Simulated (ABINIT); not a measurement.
# Completion of the band sum in GW: LiHF2 (C2/m), part 2 of 2

Aim: few bands, with and without a completion of the sum over empty states, for LiHF2 (C2/m).

ABINIT 10.8.3.22 (patched build); PBEsol and many-body steps on it, plane waves. Known limits of the many-body steps: not at the basis limit; coarse k mesh.

So far. Step 3 (Screening, 4×4×2 mesh, 33 bands, screening to 122.5 eV): Local fields lower ε∞ by 5 %. On a Γ-centred mesh this coarse the value itself is usually too large, while a short band sum pulls it down. Step 4 (33 bands): The gap on the mesh goes from 8.41 eV to 12.59 eV, a correction of +4.18 eV.

## 6. 17 bands

This step: G0W0 on PBEsol, plane waves, norm-conserving pseudopotentials.

File run.abi:

```
acell 3*1.0 Angstrom
rprim 
  2.547496000000 -1.534899000000 0.000000000000
  2.547496000000 1.534899000000 0.000000000000
  -2.526944000000 -0.000000000000 4.201520000000
ntypat 3
znucl 3 1 9
natom 4
typat 1 2 3 3
xred 
  0.000000000000 0.000000000000 0.000000000000
  0.000000000000 0.000000000000 0.500000000000
  0.209803000000 0.209803000000 0.750702000000
  0.790197000000 0.790197000000 0.249298000000
pp_dirpath "pseudos"
pseudos "Li.upf, H.upf, F.upf"
ecut 36
ngkpt 4 4 2
nshiftk 1
shiftk 0 0 0
kptopt 1
chksymbreak 0
istwfk *1
occopt 1
irdwfk 1
optdriver 4
nband 17
gwcalctyp 0
ecutsigx 36
symsigma 1
nkptgw 2
kptgw 
  0.0000000000 0.0000000000 0.5000000000
  0.0000000000 0.0000000000 0.0000000000
bdgw 
  8 11
  8 11
ecuteps 4.5
irdscr 1
ppmodel 1
indata_prefix "in"
outdata_prefix "out"
tmpdata_prefix "tmp"
```

Launch:

```
$ abinit run.abi > log
```

Numbers of over 12 decimals in the logs are rounded to 6 here.

Output:

```text
.Version 10.8.3.22 of ABINIT. v10.8.2 released Aug 2026.

 Symmetries : space group C2/m (# 12); Bravais mC (1-face-center monocl.)
[... echo of the input left out ...]
== DATASET  1 ==================================================================
-   mpi_nproc: 1, omp_nthreads: -1 (-1 if OMP is not activated)

--- !DatasetInfo
iteration_state: {dtset: 1, }
dimensions: {natom: 4, nkpt: 14, mband: 17, nsppol: 1, nspinor: 1, nspden: 1, mpw: 2327, }
cutoff_energies: {ecut:  36.0, pawecutdg:  -1.0, }
electrons: {nelect:   1.80000000E+01, charge:   0.00000000E+00, occopt:   1.00000000E+00, tsmear:   1.00000000E-02, }

 SIGMA: Calculation of the GW corrections

 Based on a program developped by R.W. Godby, V. Olevano, G. Onida, and L. Reining.
 Incorporated in ABINIT by V. Olevano, G.-M. Rignanese, and M. Torrent.
.Using double precision arithmetic ; gwpc =  8

[... cell and pseudopotentials left out ...]
--------------------------------------------------------------------------------

 ==== K-mesh for the wavefunctions ====
 Number of points in the irreducible wedge :    14
[... list of points left out ...]
 Together with  4 symmetry operations and time-reversal symmetry
 yields    32 points in the full Brillouin Zone.

 ==== Q-mesh for screening function ====
 Number of points in the irreducible wedge :    14
[... list of points left out ...]
 Together with  4 symmetry operations and time-reversal symmetry
 yields    32 points in the full Brillouin Zone.

 vcoul_init : cutoff-mode = AUXILIARY_FUNCTION
 q-points for optical limit:   1
     1)      0.000010    0.000020    0.000030
 setmesh: FFT mesh size selected  =    27x   27x   45
          total number of points  =        32805

 Number of electrons calculated from density =   18.0000; Expected =   18.0000
[...]
number of omega for Sigma on real axis              0
 max omega for Sigma on real axis  [eV]           0.00
 zcut for avoiding poles [eV]                     0.10

 EPSILON^-1 parameters (SCR file):
 dimension of the eps^-1 matrix on file            105
 dimension of the eps^-1 matrix used               105
 number of plane-waves for wavefunctions          2327
 number of bands                                    17
 number of q-points in IBZ                          14
 number of frequencies                               2
 number of real frequencies                          1
 number of imag frequencies                          1

 matrix elements of self-energy operator (all in [eV])

 Perturbative Calculation

--- !SelfEnergy_ee
iteration_state: {dtset: 1, }
kpoint     : [   0.000,    0.000,    0.500, ]
spin       : 1
KS_gap     :    9.591
QP_gap     :   14.614
Delta_QP_KS:    5.023
data: !SigmaeeData |
     Band     E0 <VxcDFT>   SigX SigC(E0)      Z dSigC/dE  Sig(E)    E-E0       E
        8  -2.711 -22.449 -30.373   4.895   0.826  -0.210 -24.952  -2.502  -5.213
        9  -2.601 -22.716 -30.636   4.922   0.826  -0.211 -25.192  -2.476  -5.077
       10   6.990 -10.436  -5.691  -1.917   0.901  -0.110  -7.889   2.547   9.537
[...]
--- !SelfEnergy_ee
iteration_state: {dtset: 1, }
kpoint     : [   0.000,    0.000,    0.000, ]
spin       : 1
KS_gap     :    8.531
QP_gap     :   13.215
Delta_QP_KS:    4.684
data: !SigmaeeData |
     Band     E0 <VxcDFT>   SigX SigC(E0)      Z dSigC/dE  Sig(E)    E-E0       E
[...]
10   5.807 -10.780  -6.129  -1.962   0.902  -0.108  -8.354   2.427   8.234
       11  10.146  -8.563  -3.435  -2.090   0.909  -0.100  -5.800   2.762  12.909

== END DATASET(S) ==============================================================
================================================================================

 -outvars: echo values of variables after computation  --------
           etotal      0.0000000000E+00
            nband          17
             nkpt          14
          spgroup          12
 [... the other variables as echoed above ...]

 Calculation completed.
```

Run time: 2.8 s. Hardware: 1 MPI rank of Arm Neoverse V2, shared host; peak memory 0.18 GiB.

Numbers from this step:

* G0W0 gap on the points computed: 13.21 eV
* starting gap on the mesh: 8.408 eV
* k of the valence top: 0, 0, 0
* k of the conduction bottom: 0, 0, 0
* Z at the valence top: 0.83
* Z at the conduction bottom: 0.902
* least direct G0W0 gap on the computed points: 13.21 eV

Against G0W0 in ABINIT (4×4×2 mesh, 33 bands, screening to 122.5 eV, Godby-Needs plasmon pole), the gap moves by +0.628 eV.

## 7. Screening, 4×4×2 mesh, 17 bands, screening to 122.5 eV

This step: RPA screening on PBEsol, plane waves, norm-conserving pseudopotentials.

Changes to run.abi since step 6:

```diff
@@ -25,17 +25,10 @@
 irdwfk 1
-optdriver 4
+optdriver 3
 nband 17
-gwcalctyp 0
-ecutsigx 36
-symsigma 1
-nkptgw 2
-kptgw 
-  0.0000000000 0.0000000000 0.5000000000
-  0.0000000000 0.0000000000 0.0000000000
-bdgw 
-  8 11
-  8 11
 ecuteps 4.5
-irdscr 1
-ppmodel 1
+inclvkb 2
+awtr 1
+symchi 1
+gwcomp 1
+gwencomp 1.5
 indata_prefix "in"
```

Launch:

```
$ abinit run.abi > log
```

Output:

```text
.Version 10.8.3.22 of ABINIT. v10.8.2 released Aug 2026.

 Symmetries : space group C2/m (# 12); Bravais mC (1-face-center monocl.)
[... echo of the input left out ...]
== DATASET  1 ==================================================================
-   mpi_nproc: 1, omp_nthreads: -1 (-1 if OMP is not activated)

--- !DatasetInfo
iteration_state: {dtset: 1, }
dimensions: {natom: 4, nkpt: 14, mband: 17, nsppol: 1, nspinor: 1, nspden: 1, mpw: 2327, }
cutoff_energies: {ecut:  36.0, pawecutdg:  -1.0, }
[...]
--------------------------------------------------------------------------------
[... chi0 elements left out ...]
 For q-point:  0.000010 0.000020 0.000030
  dielectric constant =   1.9733
  dielectric constant without local fields =   2.0404

  Average fulfillment of the sum rule on Im[epsilon] for q-point    1 :     91.25  [%]
[... wings left out ...]
  q-point number  2        q = ( 0.250000, 0.000000, 0.000000) [r.l.u.]
--------------------------------------------------------------------------------
[... chi0 elements left out ...]
  Average fulfillment of the sum rule on Im[epsilon] for q-point    2 :    103.25  [%]

 [... 12 further q-points ...]
```

It took 13 s on 1 MPI rank; peak memory 0.17 GiB.

Numbers from this step:

```yaml
eps_infinity_with_local_fields_on_this_mesh_along_the_program_s_q_direction: 1.973
the_same_without_local_fields: 2.040
plasma_frequency: 27.48 eV
plane_waves_in_the_screening_matrix: 105
```

## 8. 17 bands, completed

This step: G0W0 on PBEsol, plane waves, norm-conserving pseudopotentials.

Changes to run.abi since step 7:

```diff
@@ -25,8 +25,17 @@
 irdwfk 1
-optdriver 3
+optdriver 4
 nband 17
+gwcalctyp 0
+ecutsigx 36
+symsigma 1
+nkptgw 2
+kptgw 
+  0.0000000000 0.0000000000 0.5000000000
+  0.0000000000 0.0000000000 0.0000000000
+bdgw 
+  8 11
+  8 11
 ecuteps 4.5
-inclvkb 2
-awtr 1
-symchi 1
+irdscr 1
+ppmodel 1
 gwcomp 1
```

Launch:

```
$ abinit run.abi > log
```

Output:

```text
.Version 10.8.3.22 of ABINIT. v10.8.2 released Aug 2026.

 Symmetries : space group C2/m (# 12); Bravais mC (1-face-center monocl.)
[... echo of the input left out ...]
== DATASET  1 ==================================================================
-   mpi_nproc: 1, omp_nthreads: -1 (-1 if OMP is not activated)

--- !DatasetInfo
iteration_state: {dtset: 1, }
dimensions: {natom: 4, nkpt: 14, mband: 17, nsppol: 1, nspinor: 1, nspden: 1, mpw: 2327, }
cutoff_energies: {ecut:  36.0, pawecutdg:  -1.0, }
[...]
Band     E0 <VxcDFT>   SigX SigC(E0)      Z dSigC/dE  Sig(E)    E-E0       E
[...]
10   5.807 -10.780  -6.129  -2.880   0.903  -0.108  -9.181   1.599   7.406
       11  10.146  -8.563  -3.435  -3.058   0.911  -0.098  -6.677   1.886  12.032

== END DATASET(S) ==============================================================
================================================================================

 -outvars: echo values of variables after computation  --------
           etotal      0.0000000000E+00
            nband          17
             nkpt          14
          spgroup          12
 [... the other variables as echoed above ...]

 Calculation completed.
```

Run time: 2.9 s. Hardware: 1 MPI rank; peak memory 0.18 GiB.

This step gave:

* G0W0 gap on the points computed: 13.04 eV
* starting gap on the mesh: 8.408 eV
* k of the valence top: 0, 0, 0
* k of the conduction bottom: 0, 0, 0
* least direct G0W0 gap on the computed points: 13.04 eV

Against G0W0 in ABINIT (4×4×2 mesh, 33 bands, screening to 122.5 eV, Godby-Needs plasmon pole), the gap moves by +0.450 eV.

## 9. Screening, 4×4×2 mesh, 17 bands, screening to 122.5 eV

This step: RPA screening on PBEsol, plane waves, norm-conserving pseudopotentials.

Changes to run.abi since step 8:

```diff
@@ -25,19 +25,8 @@
 irdwfk 1
-optdriver 4
+optdriver 3
 nband 17
-gwcalctyp 0
-ecutsigx 36
-symsigma 1
-nkptgw 2
-kptgw 
-  0.0000000000 0.0000000000 0.5000000000
-  0.0000000000 0.0000000000 0.0000000000
-bdgw 
-  8 11
-  8 11
 ecuteps 4.5
-irdscr 1
-ppmodel 1
-gwcomp 1
-gwencomp 1.5
+inclvkb 2
+awtr 1
+symchi 1
 indata_prefix "in"
```

Launch:

```
$ abinit run.abi > log
```

Output:

```text
.Version 10.8.3.22 of ABINIT. v10.8.2 released Aug 2026.

 Symmetries : space group C2/m (# 12); Bravais mC (1-face-center monocl.)
[... echo of the input left out ...]
== DATASET  1 ==================================================================
-   mpi_nproc: 1, omp_nthreads: -1 (-1 if OMP is not activated)

--- !DatasetInfo
iteration_state: {dtset: 1, }
dimensions: {natom: 4, nkpt: 14, mband: 17, nsppol: 1, nspinor: 1, nspden: 1, mpw: 2327, }
cutoff_energies: {ecut:  36.0, pawecutdg:  -1.0, }
[...]
--------------------------------------------------------------------------------
[... chi0 elements left out ...]
 For q-point:  0.000010 0.000020 0.000030
  dielectric constant =   1.9684
  dielectric constant without local fields =   2.0404

  Average fulfillment of the sum rule on Im[epsilon] for q-point    1 :     14.85  [%]
[... wings left out ...]
  q-point number  2        q = ( 0.250000, 0.000000, 0.000000) [r.l.u.]
--------------------------------------------------------------------------------
[... chi0 elements left out ...]
  Average fulfillment of the sum rule on Im[epsilon] for q-point    2 :     24.16  [%]

 [... 12 further q-points ...]
```

Wall time 5.1 s (1 MPI rank); peak memory 0.17 GiB.

This step gave:

```yaml
eps_infinity_with_local_fields_on_this_mesh_along_the_program_s_q_direction: 1.968
the_same_without_local_fields: 2.040
plasma_frequency: 27.48 eV
plane_waves_in_the_screening_matrix: 105
```

## 10. 17 bands

This step: G0W0 on PBEsol, plane waves, norm-conserving pseudopotentials.

Changes to run.abi since step 9:

```diff
@@ -25,8 +25,17 @@
 irdwfk 1
-optdriver 3
+optdriver 4
 nband 17
+gwcalctyp 0
+ecutsigx 36
+symsigma 1
+nkptgw 2
+kptgw 
+  0.0000000000 0.0000000000 0.5000000000
+  0.0000000000 0.0000000000 0.0000000000
+bdgw 
+  8 11
+  8 11
 ecuteps 4.5
-inclvkb 2
-awtr 1
-symchi 1
+irdscr 1
+ppmodel 1
 indata_prefix "in"
```

Launch:

```
$ abinit run.abi > log
```

Output:

```text
.Version 10.8.3.22 of ABINIT. v10.8.2 released Aug 2026.

 Symmetries : space group C2/m (# 12); Bravais mC (1-face-center monocl.)
[... echo of the input left out ...]
== DATASET  1 ==================================================================
-   mpi_nproc: 1, omp_nthreads: -1 (-1 if OMP is not activated)

--- !DatasetInfo
iteration_state: {dtset: 1, }
dimensions: {natom: 4, nkpt: 14, mband: 17, nsppol: 1, nspinor: 1, nspden: 1, mpw: 2327, }
cutoff_energies: {ecut:  36.0, pawecutdg:  -1.0, }
[...]
Band     E0 <VxcDFT>   SigX SigC(E0)      Z dSigC/dE  Sig(E)    E-E0       E
[...]
10   5.807 -10.780  -6.129  -1.962   0.902  -0.108  -8.354   2.427   8.234
       11  10.146  -8.563  -3.435  -2.090   0.909  -0.100  -5.800   2.762  12.909

== END DATASET(S) ==============================================================
================================================================================

 -outvars: echo values of variables after computation  --------
           etotal      0.0000000000E+00
            nband          17
             nkpt          14
          spgroup          12
 [... the other variables as echoed above ...]

 Calculation completed.
```

Wall time 2.8 s (1 MPI rank); peak memory 0.18 GiB.

This step gave:

```
G0W0 gap on the points computed              : 13.21 eV
starting gap on the mesh                     : 8.408 eV
k of the valence top                         : 0, 0, 0
k of the conduction bottom                   : 0, 0, 0
least direct G0W0 gap on the computed points : 13.21 eV
```

Against G0W0 in ABINIT (4×4×2 mesh, 33 bands, screening to 122.5 eV, Godby-Needs plasmon pole), the gap moves by +0.628 eV.

## 11. Screening, 4×4×2 mesh, 17 bands, screening to 122.5 eV

This step: RPA screening on PBEsol, plane waves, norm-conserving pseudopotentials.

Changes to run.abi since step 10:

```diff
@@ -25,17 +25,10 @@
 irdwfk 1
-optdriver 4
+optdriver 3
 nband 17
-gwcalctyp 0
-ecutsigx 36
-symsigma 1
-nkptgw 2
-kptgw 
-  0.0000000000 0.0000000000 0.5000000000
-  0.0000000000 0.0000000000 0.0000000000
-bdgw 
-  8 11
-  8 11
 ecuteps 4.5
-irdscr 1
-ppmodel 1
+inclvkb 2
+awtr 1
+symchi 1
+gwcomp 1
+gwencomp 3
 indata_prefix "in"
```

Launch:

```
$ abinit run.abi > log
```

Output:

```text
.Version 10.8.3.22 of ABINIT. v10.8.2 released Aug 2026.

 Symmetries : space group C2/m (# 12); Bravais mC (1-face-center monocl.)
[... echo of the input left out ...]
== DATASET  1 ==================================================================
-   mpi_nproc: 1, omp_nthreads: -1 (-1 if OMP is not activated)

--- !DatasetInfo
iteration_state: {dtset: 1, }
dimensions: {natom: 4, nkpt: 14, mband: 17, nsppol: 1, nspinor: 1, nspden: 1, mpw: 2327, }
cutoff_energies: {ecut:  36.0, pawecutdg:  -1.0, }
[...]
--------------------------------------------------------------------------------
[... chi0 elements left out ...]
 For q-point:  0.000010 0.000020 0.000030
  dielectric constant =   1.9717
  dielectric constant without local fields =   2.0404

  Average fulfillment of the sum rule on Im[epsilon] for q-point    1 :    138.36  [%]
[... wings left out ...]
  q-point number  2        q = ( 0.250000, 0.000000, 0.000000) [r.l.u.]
--------------------------------------------------------------------------------
[... chi0 elements left out ...]
  Average fulfillment of the sum rule on Im[epsilon] for q-point    2 :    152.32  [%]

 [... 12 further q-points ...]
```

Run time: 13 s. Hardware: 1 MPI rank; peak memory 0.17 GiB.

Numbers from this step:

```yaml
eps_infinity_with_local_fields_on_this_mesh_along_the_program_s_q_direction: 1.972
the_same_without_local_fields: 2.040
plasma_frequency: 27.48 eV
plane_waves_in_the_screening_matrix: 105
```

## 12. 17 bands, completed

This step: G0W0 on PBEsol, plane waves, norm-conserving pseudopotentials.

Changes to run.abi since step 11:

```diff
@@ -25,8 +25,17 @@
 irdwfk 1
-optdriver 3
+optdriver 4
 nband 17
+gwcalctyp 0
+ecutsigx 36
+symsigma 1
+nkptgw 2
+kptgw 
+  0.0000000000 0.0000000000 0.5000000000
+  0.0000000000 0.0000000000 0.0000000000
+bdgw 
+  8 11
+  8 11
 ecuteps 4.5
-inclvkb 2
-awtr 1
-symchi 1
+irdscr 1
+ppmodel 1
 gwcomp 1
```

Launch:

```
$ abinit run.abi > log
```

Output:

```text
.Version 10.8.3.22 of ABINIT. v10.8.2 released Aug 2026.

 Symmetries : space group C2/m (# 12); Bravais mC (1-face-center monocl.)
[... echo of the input left out ...]
== DATASET  1 ==================================================================
-   mpi_nproc: 1, omp_nthreads: -1 (-1 if OMP is not activated)

--- !DatasetInfo
iteration_state: {dtset: 1, }
dimensions: {natom: 4, nkpt: 14, mband: 17, nsppol: 1, nspinor: 1, nspden: 1, mpw: 2327, }
cutoff_energies: {ecut:  36.0, pawecutdg:  -1.0, }
[...]
Band     E0 <VxcDFT>   SigX SigC(E0)      Z dSigC/dE  Sig(E)    E-E0       E
[...]
10   5.807 -10.780  -6.129  -2.528   0.904  -0.107  -8.862   1.919   7.726
       11  10.146  -8.563  -3.435  -2.668   0.911  -0.097  -6.321   2.242  12.389

== END DATASET(S) ==============================================================
================================================================================

 -outvars: echo values of variables after computation  --------
           etotal      0.0000000000E+00
            nband          17
             nkpt          14
          spgroup          12
 [... the other variables as echoed above ...]

 Calculation completed.
```

The job ended after 2.9 s (1 MPI rank; peak memory 0.18 GiB).

This step gave:

```
G0W0 gap on the points computed              : 13.05 eV
starting gap on the mesh                     : 8.408 eV
k of the valence top                         : 0, 0, 0
k of the conduction bottom                   : 0, 0, 0
least direct G0W0 gap on the computed points : 13.05 eV
```

Against G0W0 in ABINIT (4×4×2 mesh, 33 bands, screening to 122.5 eV, Godby-Needs plasmon pole), the gap moves by +0.464 eV.

## 13. Side by side

Times are wall times on 1 MPI rank of Arm Neoverse V2, shared host, good to a factor of about two. A run's time includes the screening step that it read.

| run | mesh | bands | screening cutoff (eV) | DFT gap (eV) | gap on the mesh (eV) | direct (eV) | ε∞ used | time |
| --- | --- | --- | --- | --- | --- | --- | --- | --- |
| 33 bands | 4×4×2 | 33 | 122.5 | 8.408 | 12.587 | 12.587 | 2.05 | 16 s |
| 17 bands | 4×4×2 | 17 | 122.5 | 8.408 | 13.215 | 13.215 | 1.97 | 7.9 s |
| 17 bands, completed | 4×4×2 | 17 | 122.5 | 8.408 | 13.037 | 13.037 | 1.97 | 16 s |
| 17 bands | 4×4×2 | 17 | 122.5 | 8.408 | 13.215 | 13.215 | 1.97 | 7.9 s |
| 17 bands, completed | 4×4×2 | 17 | 122.5 | 8.408 | 13.051 | 13.051 | 1.97 | 16 s |

## 14. Outcome

```
33 bands            : 12.587 eV
17 bands            : 13.215 eV
17 bands, completed : 13.037 eV
17 bands            : 13.215 eV
17 bands, completed : 13.051 eV
```

What this shows: 17 bands: +0.628 eV against 33 bands. 17 bands, completed: +0.450 eV against 33 bands. 17 bands, completed: +0.464 eV against 33 bands. The row with most bands is itself short of the limit, so it is no exact reference, and agreement of a truncated run with it can be a cancellation between the edges. In the G0W0 runs levels were corrected at 2 k points alone, so a gap called «on the mesh» is the least over those, and an edge elsewhere would be missed. The 4×4×2 mesh is coarse for this cell, which bears on the long-range parts of exchange and screening.

[Paths, hosts, dates, memory and timing lines, banners, echoed tables and standing remarks are left out of the program output.]

[Logs are printed without paths, hosts, clocks, repeated set-up lines and the standing remarks that a program may print on its own settings, such as how far it seeks lower states.]

[Runs of the session that timed out or met a known fault of the program may be left out.]

[Hosts, paths, dates, database ids (printed as entryN), source tags and the programs' standing remarks are cut or masked in the printed files.]

[G0W0 gaps are taken among the corrected bands and points alone; a level outside them can change the order at an edge.]

[Where the unnamed code stands beside ABINIT at settings called matched, ABINIT's density can come from a denser mesh and the files from another edition; pairs whose starting gaps differed by over 0.03 eV were left out, so agreement reads better than it is.]
